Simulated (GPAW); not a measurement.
Computed results, one entry a study.

## GaP: optical spectrum from first principles

Symmetry: F-43m, No. 216, cubic system. Conventional cell: a = 5.451 Å, b = 5.451 Å, c = 5.451 Å, α = 90.00°, β = 90.00°, γ = 90.00°. Nearest to Ga lie 4 P at 2.36 Å. Nearest to P lie 4 Ga at 2.36 Å. Farther neighbours are not listed.

```yaml
method: DFT, PBE, plane-wave PAW (GPAW data sets), scalar-relativistic, RPA, optical limit (and 2 further levels or steps)
program: GPAW 26.7.0
settings_of_one_run: response mesh 11×11×11, line width 0.12 eV, local field cutoff 50 eV, cutoff 550 eV, RPA kernel
cost: 3 runs, 52 s in all on 1 thread of Arm Neoverse V1, shared host (the runs of this entry)
notes: Excitons and phonon-assisted transitions are missing; PBE gaps are as a rule too small, which pulls the onset down and ε∞ up. Distinct maxima of Im ε, read by a parabola through the highest points, lie at 2.87 eV (12), 4.47 eV (29) and 5.31 eV (18).
electronic_dielectric_constant_eps_infinity_mean_over_x_y_and_z_by_symmetry_where_fewer_were_run_rpa: 9.73
main_peak_of_im_epsilon_first_axis: 4.47 eV
```

At this level (PBE, RPA) GaP has ε∞ = 9.73 and n = 3.18 at 1550 nm, and Im ε peaks at 4.5 eV. On the mesh the gap is 1.63 eV and the least direct gap 1.89 eV, so on this mesh the band edges lie at different points.

[Machine, clock and banner lines and Python warnings are left out of the logs.]

[Logs are printed without paths, hosts, clocks, repeated set-up lines and the standing remarks that a program may print on its own settings, such as how far it seeks lower states.]

[Hosts, paths, dates, database ids (printed as entryN), source tags and the programs' standing remarks are cut or masked in the printed files.]
